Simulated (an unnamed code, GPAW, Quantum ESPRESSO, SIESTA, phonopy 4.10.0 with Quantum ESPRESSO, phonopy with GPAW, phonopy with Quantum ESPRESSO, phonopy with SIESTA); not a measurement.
## CdS (Greenockite): modes at Γ in several programs

Wanted: relaxed cell and Γ modes of CdS (Greenockite), from more than one program.

Calculated with Quantum ESPRESSO 7.5; DFT LDA, scalar-relativistic, plane waves, JTH PAW pseudopotentials (first level).

The database entry behind the starting cell differs from later determinations by our own check (about 0.35 % long), so it need not match the best structure at ambient conditions.

## (1) The starting structure

It takes space group P6_3mc (No. 186, hexagonal). The conventional cell has a = 4.150 Å, b = 4.150 Å, c = 6.737 Å, α = 90.00°, β = 90.00°, γ = 120.00°. Nearest to Cd lie 4 S at 2.53 to 2.54 Å. Nearest to S lie 4 Cd at 2.53 to 2.54 Å. Farther neighbours and most contacts between anions are not listed.

As a file:

```cif
data_structure
_symmetry_space_group_name_H-M 'P 1'
_symmetry_Int_Tables_number 1
_cell_length_a 4.1500
_cell_length_b 4.1500
_cell_length_c 6.7370
_cell_angle_alpha 90.000
_cell_angle_beta 90.000
_cell_angle_gamma 120.000
_cell_volume 100.48
loop_
_atom_site_label
_atom_site_type_symbol
_atom_site_fract_x
_atom_site_fract_y
_atom_site_fract_z
_atom_site_occupancy
Cd1 Cd 0.33333 0.66667 0.00000 1
Cd2 Cd 0.66667 0.33333 0.50000 1
S3 S 0.33333 0.66667 0.37500 1
S4 S 0.66667 0.33333 0.87500 1
```

## (2) A first look

A cheap run with smearing and empty bands tells whether the crystal has a gap, which sets the smearing width and the k meshes later on.

This step: DFT LDA, scalar-relativistic, plane waves, PAW; PAW set soft_1 (unnamed code).

Input file input.yaml:

```yaml
crystal:
  lattice:
    - [4.15, 0.0, 0.0]
    - [-2.075, 3.5940054257, 0.0]
    - [0.0, 0.0, 6.737]
  atoms:
    - { symbol: Cd, position: [0.3333333333, 0.6666666667, 0.0] }
    - { symbol: Cd, position: [0.6666666667, 0.3333333333, 0.5] }
    - { symbol: S, position: [0.3333333333, 0.6666666667, 0.375] }
    - { symbol: S, position: [0.6666666667, 0.3333333333, 0.875] }
kpoints:
  mp_grid: { grid: [6, 6, 4] }
hamiltonian:
  xc: lda
  pseudopotentials: { kind: paw, paw: { folder: soft_1 }, xc_functional: pbe }
scf:
  occupations: { method: gaussian, width: 0.1 }
output:
  forces: true
  stress: true
  eigenvalues: true
```

Launch:

```sh
$ dft run input.yaml --threads 4 --pin off --max-ram 9216MiB --backend cpu --events-out ev --progress --plain --runs-dir out
```

Numbers of over 12 decimals in the logs are rounded to 6 here.

The log of the run:

```text
Engine: dft, aarch64-unknown-linux-gnu
Pseudopotentials: kind: paw
Pseudopotential: Cd, paw, valence charge 20, recommended cutoff 420 eV (normal), soft_1/Cd.paw
Pseudopotential: S, paw, valence charge 6, recommended cutoff 420 eV (normal), soft_1/S.paw
Functional definition: SPW92
  exchange = slater_x
  correlation = pw_c
Crystal: 4 atoms, lattice volume = 100.483 Å³
Basis set: ecut = 420 eV, 1973 PW (Γ)
Bands: 32, of which v1, the nominal top of the filled ones, is band 26 counted from 1 (25 counted from 0)
Symmetry: 12 space group operations
Space group: P63mc (ITA 186), of the structure as read, at distance tolerance 4.6e-5 Å
k-points: 21 of 144 (time reversal used)
Non-local potential: Cd, projectors of the file, l = 0: 3, l = 1: 2, l = 2: 2, l = 3: 1
Non-local potential: S, projectors of the file, l = 0: 2, l = 1: 2, l = 2: 1
[...]
Σ components = -17977.352649   (vs F -17977.352649, Δ=0.00e0)
--- Forces (eV/Å), atoms counted from 1 ---
  atom   1  Cd    -0.00000000     0.00000000    -0.06057202
  atom   2  Cd     0.00000000    -0.00000000    -0.06057202
  atom   3  S      0.00000000     0.00000000     0.06056594
  atom   4  S      0.00000000    -0.00000000     0.06056594
  max |Σ_I F_I| component: 1.22e-5 eV/Å
--- Stress (GPa, compression-positive) ---
       -3.292511       0.000000      -0.000000
        0.000000      -3.292511       0.000000
       -0.000000       0.000000      -2.730505
  P = ⅓ Tr σ = -3.1052 GPa (-31.052 kbar)
--- Band table (eV; the first three rows and the last of 21) ---
  k-point 0: bands = [... 22 lower, 5.6756, 6.4021, 6.4491, 6.4491, 7.3595, 8.9887, 12.7148, 12.7148, ... 1 higher]
  k-point 1: bands = [... 22 lower, 5.7820, 5.7820, 6.3282, 6.3282, 8.3052, 9.0625, 12.5433, 12.7893, ... 1 higher]
  k-point 2: bands = [... 22 lower, 6.0479, 6.0479, 6.0479, 6.0479, 9.0509, 9.0509, 12.3996, 12.3996, ... 1 higher]
  k-point 20: bands = [... 22 lower, 4.0027, 4.0027, 5.3223, 5.3223, 10.6212, 10.6212, 12.3117, 12.3117, ... 1 higher]
[key lines of the parts left out:]
SCF converged after 8 iterations
Free energy (F): -17977.352649 eV
Fermi energy:    6.908032 eV
```

It took 1.4 s on 4 threads of Arm Neoverse V2, shared host; peak memory 0.35 GiB.

Worked out from the results:

```
pressure          : -3.105 GPa
gap on the k-mesh : 0.9104 eV
volume per atom   : 25.12 Å³
```

A gap of 0.91 eV opens on this mesh, so the crystal is taken as an insulator; the start stands at -3.1 GPa.

## (3) Relaxing the cell, Quantum ESPRESSO LDA

A level has its own equilibrium cell, which is sought here; levels that aren't relaxed below take the first one's cell. Plane waves with JTH PAW potentials: the basis doesn't move with the atoms and converges with the cutoff.

This step: DFT LDA, scalar-relativistic, plane waves, JTH PAW pseudopotentials (Quantum ESPRESSO 7.5).

Input file relax.py:

```python
import os
import numpy as np
from ase.io import read, write
from ase.calculators.espresso import Espresso, EspressoProfile
from ase.constraints import FixSymmetry
from ase.optimize import BFGS
from ase.filters import FrechetCellFilter

def calculator(label):
    return Espresso(profile=EspressoProfile(command='mpirun -n 4 pw.x -nk 4', pseudo_dir=os.path.abspath('pseudo')), directory=label,
                    pseudopotentials={'Cd': 'Cd.upf', 'S': 'S.upf'}, kpts=(9, 9, 4),
                    input_data=dict(ecutwfc=54.0, ecutrho=270.0, occupations='smearing', smearing='gaussian', degauss=0.002, conv_thr=1e-10,
                                    mixing_beta=0.7, electron_maxstep=200, tprnfor=True, tstress=True, disk_io='none'))

atoms = read('POSCAR')
atoms.set_constraint(FixSymmetry(atoms, symprec=1e-3))
atoms.calc = calculator('relax')
opt = BFGS(FrechetCellFilter(atoms), trajectory='relax.traj')
if not opt.run(fmax=0.002, steps=80):
    raise RuntimeError('relaxation not converged')
print('cell', atoms.cell.cellpar().round(4), 'volume per atom', round(atoms.get_volume() / len(atoms), 4))
```

Input file POSCAR:

```
Cd S 
 1.0000000000000000
     4.1500000000000004    0.0000000000000000    0.0000000000000000
    -2.0750000000000002    3.5940054256999998    0.0000000000000000
     0.0000000000000000    0.0000000000000000    6.7370000000000001
 Cd  S  
   2   2
Direct
  0.3333333332999999  0.6666666667000000  0.0000000000000000
  0.6666666666999999  0.3333333333000000  0.5000000000000000
  0.3333333332999999  0.6666666667000000  0.3749999999999999
  0.6666666666999999  0.3333333333000000  0.8749999999999999
```

Launch:

```sh
$ python relax.py
```

The log of the run:

```text
[banners, grids, parts of the stress and lines that vanish by symmetry left out]
[clock times left out]
Step          Energy          fmax
BFGS:    0   -11854.822967        0.546545
BFGS:    1   -11854.833380        0.493597
BFGS:    2   -11854.873199        0.050631
BFGS:    3   -11854.874077        0.031777
[...]
BFGS:    9   -11854.874157        0.002730
BFGS:   10   -11854.874179        0.001048
cell [  4.0701   4.0701   6.6331  90.      90.     120.    ] volume per atom 23.7902
```

Relaxation path:

```
step  energy less that of the first step (eV)  largest force (eV/Å)  volume (Å³)
   1                                   0.0000                0.0618       100.48
   2                                  -0.0104                0.0524        99.93
   3                                  -0.0502                0.0485        94.87
   4                                  -0.0511                0.0323        95.26
   5                                  -0.0512                0.0255        95.25
   6                                  -0.0512                0.0012        95.17
   7                                  -0.0512                0.0015        95.17
   8                                  -0.0512                0.0030        95.14
   9                                  -0.0512                0.0030        95.14
  10                                  -0.0512                0.0016        95.15
  11                                  -0.0512                0.0004        95.16
```

```
conventional cell, symmetrised  before  after  change
                         a (Å)   4.150  4.070  -1.9 %
                         b (Å)   4.150  4.070  -1.9 %
                         c (Å)   6.737  6.633  -1.5 %
              volume (Å³/atom)   25.12  23.79  -5.3 %
```

The relaxed structure:

```
CELL_PARAMETERS angstrom
4.07011 0.00000 0.00000
-2.03505 3.52482 0.00000
0.00000 0.00000 6.63310
ATOMIC_POSITIONS crystal
Cd 0.33333 0.66667 0.99947
Cd 0.66667 0.33333 0.49947
S 0.33333 0.66667 0.37553
S 0.66667 0.33333 0.87553
```

Worked out from the results:

```yaml
volume_per_atom: 23.79 Å³
```

The cutoff is raised for this step, since the stress converges more slowly than the forces and a low one would shrink the cell.

## (4) Displaced cells, Quantum ESPRESSO LDA (own cell)

At the zone centre all cells move alike, so single atoms of the unit cell are moved, by 0.02 Å along the few directions that symmetry leaves unlike.

Input file forces.py:

```python
import os
import numpy as np
from ase.io import read, write
from ase.calculators.espresso import Espresso, EspressoProfile
from glob import glob

def calculator(label):
    return Espresso(profile=EspressoProfile(command='mpirun -n 4 pw.x -nk 4', pseudo_dir=os.path.abspath('pseudo')), directory=label,
                    pseudopotentials={'Cd': 'Cd.upf', 'S': 'S.upf'}, kpts=(9, 9, 4),
                    input_data=dict(ecutwfc=40.0, ecutrho=200.0, occupations='smearing', smearing='gaussian', degauss=0.002, conv_thr=1e-10,
                                    mixing_beta=0.7, electron_maxstep=200, tprnfor=True, tstress=False, disk_io='none'))

forces = []
for name in sorted(glob('POSCAR-*')):
    atoms = read(name, format='vasp')
    atoms.calc = calculator(name.replace('POSCAR', 'disp'))
    forces.append(atoms.get_forces())
    print(name, 'energy', round(atoms.get_potential_energy(), 6), 'eV  largest force', round(float(abs(forces[-1]).max()), 5), 'eV/A', flush=True)
np.save('forces.npy', np.array(forces))
```

Input file POSCAR:

```
Cd S 
 1.0000000000000000
     4.0701062700337385    0.0000000000000000    0.0000000000000000
    -2.0350531100168694    3.5248154403853009    0.0000000000000000
     0.0000000000000000    0.0000000000000000    6.6330952999999999
 Cd  S  
   2   2
Direct
  0.3333333333333333  0.6666666666666666 -0.0005322000000000
  0.6666666666666666  0.3333333333333333  0.4994678000000001
  0.3333333333333333  0.6666666666666666  0.3755322000000000
  0.6666666666666666  0.3333333333333333  0.8755322000000000
```

Input file displace.py:

```python
import phonopy
from phonopy.interface.calculator import read_crystal_structure, write_supercells_with_displacements

cell, info = read_crystal_structure('POSCAR', interface_mode='vasp')
ph = phonopy.Phonopy(cell, supercell_matrix=[1, 1, 1], primitive_matrix='P')
ph.generate_displacements(distance=0.02)
write_supercells_with_displacements('vasp', ph.supercell, ph.supercells_with_displacements)
ph.save('phonopy_disp.yaml')
print(len(ph.supercells_with_displacements), 'displaced supercells of', len(ph.supercell), 'atoms')
```

Launch:

```sh
$ python displace.py
$ python forces.py
```

The log of the run:

```text
POSCAR-001 energy -11854.842568 eV  largest force 0.12309 eV/A
POSCAR-002 energy -11854.842577 eV  largest force 0.1177 eV/A
POSCAR-003 energy -11854.842384 eV  largest force 0.13602 eV/A
POSCAR-004 energy -11854.842375 eV  largest force 0.14181 eV/A
```

The largest force components lie between 0.12 and 0.14 eV/Å. The forces are taken at 40 Ry, well under the cutoff of the relaxation, so they carry a larger basis error.

## (5) From forces to phonons, Quantum ESPRESSO LDA (own cell)

Forces over shifts give the constants, symmetry fills in the rest, and the drift of the forces is removed so that the acoustic modes vanish at Γ.

Input file phonons.py:

```python
import numpy as np
import phonopy

ph = phonopy.load('phonopy_disp.yaml', produce_fc=False, is_nac=False)
f = np.load('forces.npy')
ph.forces = f - f.mean(axis=1, keepdims=True)
ph.produce_force_constants()
ph.symmetrize_force_constants()
ph.run_qpoints([[0, 0, 0]])
print('THz', np.round(ph.qpoints.frequencies[0], 3))
ph.set_irreps([0, 0, 0], degeneracy_tolerance=0.05)
ph.show_irreps()
```

Launch:

```sh
$ python phonons.py
```

The log of the run:

```text
THz [-0.     0.     0.     1.235  1.235  4.12   7.238  7.451  7.451  7.858
  7.858  9.25 ]

-------------------------------
  Irreducible representations
-------------------------------
q-point: [0. 0. 0.]
Point group: 6mm
Point group at q-point: 6mm

Original rotation matrices:

     1         2         3         4         5         6
 --------  --------  --------  --------  --------  --------
  1  0  0   1 -1  0   0 -1  0  -1  0  0  -1  1  0   0  1  0
  0  1  0   1  0  0   1 -1  0   0 -1  0  -1  0  0  -1  1  0
  0  0  1   0  0  1   0  0  1   0  0  1   0  0  1   0  0  1

     7         8         9        10        11        12
 --------  --------  --------  --------  --------  --------
  0  1  0   1  0  0   1 -1  0   0 -1  0  -1  0  0  -1  1  0
  1  0  0   1 -1  0   0 -1  0  -1  0  0  -1  1  0   0  1  0
  0  0  1   0  0  1   0  0  1   0  0  1   0  0  1   0  0  1

Transformation matrix:

 1.000  0.000  0.000
 0.000  1.000  0.000
 0.000  0.000  1.000

Rotation matrices after transformation matrix:

     E        C6        C3        C2        C3        C6
 --------  --------  --------  --------  --------  --------
  1  0  0   1 -1  0   0 -1  0  -1  0  0  -1  1  0   0  1  0
  0  1  0   1  0  0   1 -1  0   0 -1  0  -1  0  0  -1  1  0
  0  0  1   0  0  1   0  0  1   0  0  1   0  0  1   0  0  1

    sgd       sgv       sgd       sgv       sgd       sgv
 --------  --------  --------  --------  --------  --------
  0  1  0   1  0  0   1 -1  0   0 -1  0  -1  0  0  -1  1  0
  1  0  0   1 -1  0   0 -1  0  -1  0  0  -1  1  0   0  1  0
  0  0  1   0  0  1   0  0  1   0  0  1   0  0  1   0  0  1

Character table:

  1 (  -0.000): Not found. Try adjusting tolerance value in IRREPS.
    ( 3,   0.0) ( 2,   0.0) ( 0,   0.0) ( 1, 180.0) ( 0,   0.0) ( 2,   0.0)
    ( 1,   0.0) ( 1,   0.0) ( 1,   0.0) ( 1,   0.0) ( 1,   0.0) ( 1,   0.0)

  4 (   1.235): E2
    ( 2,   0.0) ( 1, 180.0) ( 1, 180.0) ( 2,   0.0) ( 1, 180.0) ( 1, 180.0)
    ( 0,   0.0) ( 0,   0.0) ( 0,   0.0) ( 0,   0.0) ( 0,   0.0) ( 0,   0.0)

  6 (   4.120): B1
    ( 1,   0.0) ( 1, 180.0) ( 1,   0.0) ( 1, 180.0) ( 1,   0.0) ( 1, 180.0)
    ( 1, 180.0) ( 1,   0.0) ( 1, 180.0) ( 1,   0.0) ( 1, 180.0) ( 1,   0.0)

  7 (   7.238): A1
    ( 1,   0.0) ( 1,   0.0) ( 1,   0.0) ( 1,   0.0) ( 1,   0.0) ( 1,   0.0)
    ( 1,   0.0) ( 1,   0.0) ( 1,   0.0) ( 1,   0.0) ( 1,   0.0) ( 1,   0.0)

  8 (   7.451): E1
    ( 2,   0.0) ( 1,   0.0) ( 1, 180.0) ( 2, 180.0) ( 1, 180.0) ( 1,   0.0)
    ( 0,   0.0) ( 0,   0.0) ( 0,   0.0) ( 0,   0.0) ( 0,   0.0) ( 0,   0.0)

 10 (   7.858): E2
    ( 2,   0.0) ( 1, 180.0) ( 1, 180.0) ( 2,   0.0) ( 1, 180.0) ( 1, 180.0)
    ( 0,   0.0) ( 0,   0.0) ( 0,   0.0) ( 0,   0.0) ( 0,   0.0) ( 0,   0.0)

 12 (   9.250): B1
    ( 1,   0.0) ( 1, 180.0) ( 1,   0.0) ( 1, 180.0) ( 1,   0.0) ( 1, 180.0)
    ( 1, 180.0) ( 1,   0.0) ( 1, 180.0) ( 1,   0.0) ( 1, 180.0) ( 1,   0.0)
```

Worked out from the results:

```
highest optical zone-centre mode (no LO-TO term) : 308.5 cm⁻¹
lowest optical zone-centre mode                  : 41.19 cm⁻¹
```

No LO-TO term; unit eigenvectors of the mass-weighted matrix. Modes at Γ, with each element's share of the kinetic energy:

```
mode  frequency (cm⁻¹)  Cd %  S %
   1               0.0    78   22
   2               0.0    78   22
   3               0.0    78   22
   4              41.2    83   17
   5              41.2    83   17
   6             137.4    97    3
   7             241.4    22   78
   8             248.5    22   78
   9             248.5    22   78
  10             262.1    17   83
  11             262.1    17   83
  12             308.5     3   97
```

Displacements in mode 4 (41.2 cm⁻¹), the largest set to 1:
```
Cd1 -0.27 -1.00  0.00
Cd2  0.27  1.00  0.00
S3   0.23  0.86  0.00
S4  -0.23 -0.86  0.00
```

Displacements in mode 7 (241.4 cm⁻¹), the largest set to 1:
```
Cd1  0.00  0.00 -0.29
Cd2  0.00  0.00 -0.29
S3   0.00  0.00  1.00
S4   0.00  0.00  1.00
```

The lowest optical mode at Γ lies at 41 cm⁻¹.

## (6) The level's own cell, GPAW LDA

A level has its own equilibrium cell, which is sought here; levels that aren't relaxed below take the first one's cell. Plane waves don't move with the atoms and converge with the cutoff; the PAW setups add fixed atomic parts.

This step: DFT LDA, scalar-relativistic, plane waves, GPAW PAW setups (GPAW 26.7.0).

Input file relax.py:

```python
import os
import numpy as np
from ase.io import read, write
from gpaw import GPAW, PW, FermiDirac
from ase.constraints import FixSymmetry
from ase.optimize import BFGS
from ase.filters import FrechetCellFilter

def calculator(label):
    return GPAW(mode=PW(650), xc='LDA', kpts={'size': (9, 9, 4), 'gamma': True}, occupations=FermiDirac(0.01),
                convergence={'forces': 1e-4, 'density': 1e-7}, maxiter=200, txt=label + '.txt')

atoms = read('POSCAR')
atoms.set_constraint(FixSymmetry(atoms, symprec=1e-3))
atoms.calc = calculator('relax')
opt = BFGS(FrechetCellFilter(atoms), trajectory='relax.traj')
if not opt.run(fmax=0.002, steps=80):
    raise RuntimeError('relaxation not converged')
print('cell', atoms.cell.cellpar().round(4), 'volume per atom', round(atoms.get_volume() / len(atoms), 4))
```

POSCAR is that of step 4.

Launch:

```sh
$ mpirun -n 4 gpaw python relax.py
```

The log of the run:

```text
[clock times left out]
Step          Energy          fmax
BFGS:    0      -15.266785        0.008409
BFGS:    1      -15.266785        0.007545
BFGS:    2      -15.266782        0.000784
cell [  4.069    4.069    6.6313  90.      90.     120.    ] volume per atom 23.7706
cell [  4.069    4.069    6.6313  90.      90.     120.    ] volume per atom 23.7706
cell [  4.069    4.069    6.6313  90.      90.     120.    ] volume per atom 23.7706
cell [  4.069    4.069    6.6313  90.      90.     120.    ] volume per atom 23.7706
```

Little changed from the start: no atom moved by 0.005 Å and no cell edge by 0.1 %.

Numbers from this step:

| Property | Result |
| --- | --- |
| volume per atom | 23.77 Å³ |

Its volume is 0.1 % below that of the first level. The cutoff is raised for this step, since the stress converges more slowly than the forces and a low one would shrink the cell.

## (7) Forces on displaced atoms, GPAW LDA (own cell)

Input file forces.py:

```python
import os
import numpy as np
from ase.io import read, write
from gpaw import GPAW, PW, FermiDirac
from glob import glob
from ase.parallel import parprint, world

def calculator(label):
    return GPAW(mode=PW(600), xc='LDA', kpts={'size': (9, 9, 4), 'gamma': True}, occupations=FermiDirac(0.01),
                convergence={'forces': 1e-4, 'density': 1e-7}, maxiter=200, txt=label + '.txt')

forces = []
for name in sorted(glob('POSCAR-*')):
    atoms = read(name, format='vasp')
    atoms.calc = calculator(name.replace('POSCAR', 'disp'))
    forces.append(atoms.get_forces())
    parprint(name, 'energy', round(atoms.get_potential_energy(), 6), 'eV  largest force', round(float(abs(forces[-1]).max()), 5), 'eV/A', flush=True)
if world.rank == 0:
    np.save('forces.npy', np.array(forces))
```

Input file POSCAR:

```
Cd S 
 1.0000000000000000
     4.0689711347191251    0.0000000000000000    0.0000000000000000
    -2.0344855923595624    3.5238323554985995    0.0000000000000000
     0.0000000000000000    0.0000000000000000    6.6313124999999982
 Cd  S  
   2   2
Direct
  0.3333333333333333  0.6666666666666666 -0.0005187000000000
  0.6666666666666666  0.3333333333333333  0.4994813000000000
  0.3333333333333333  0.6666666666666666  0.3755184999999999
  0.6666666666666666  0.3333333333333333  0.8755184999999999
```

displace.py is that of step 4.

Launch:

```sh
$ python displace.py
$ mpirun -n 4 gpaw python forces.py
```

The log of the run:

```text
POSCAR-001 energy -15.2625 eV  largest force 0.12322 eV/A
POSCAR-002 energy -15.262523 eV  largest force 0.11665 eV/A
POSCAR-003 energy -15.26233 eV  largest force 0.1354 eV/A
POSCAR-004 energy -15.262306 eV  largest force 0.14205 eV/A
```

Worked out from the results:

```yaml
net_force_left_over_by_displaced_cell: 1.00e-5, 1.00e-5, 1.00e-5, 1.00e-5 eV/Å
```

The largest force components lie between 0.12 and 0.14 eV/Å.

(Part 1 of 2 ends here.)

[Host names and launcher messages were left out of these logs when they were recorded.]

[Logs are printed without paths, hosts, clocks, repeated set-up lines and the standing remarks that a program may print on its own settings, such as how far it seeks lower states.]

[Hosts, paths, dates, database ids (printed as entryN), source tags and the programs' standing remarks are cut or masked in the printed files.]
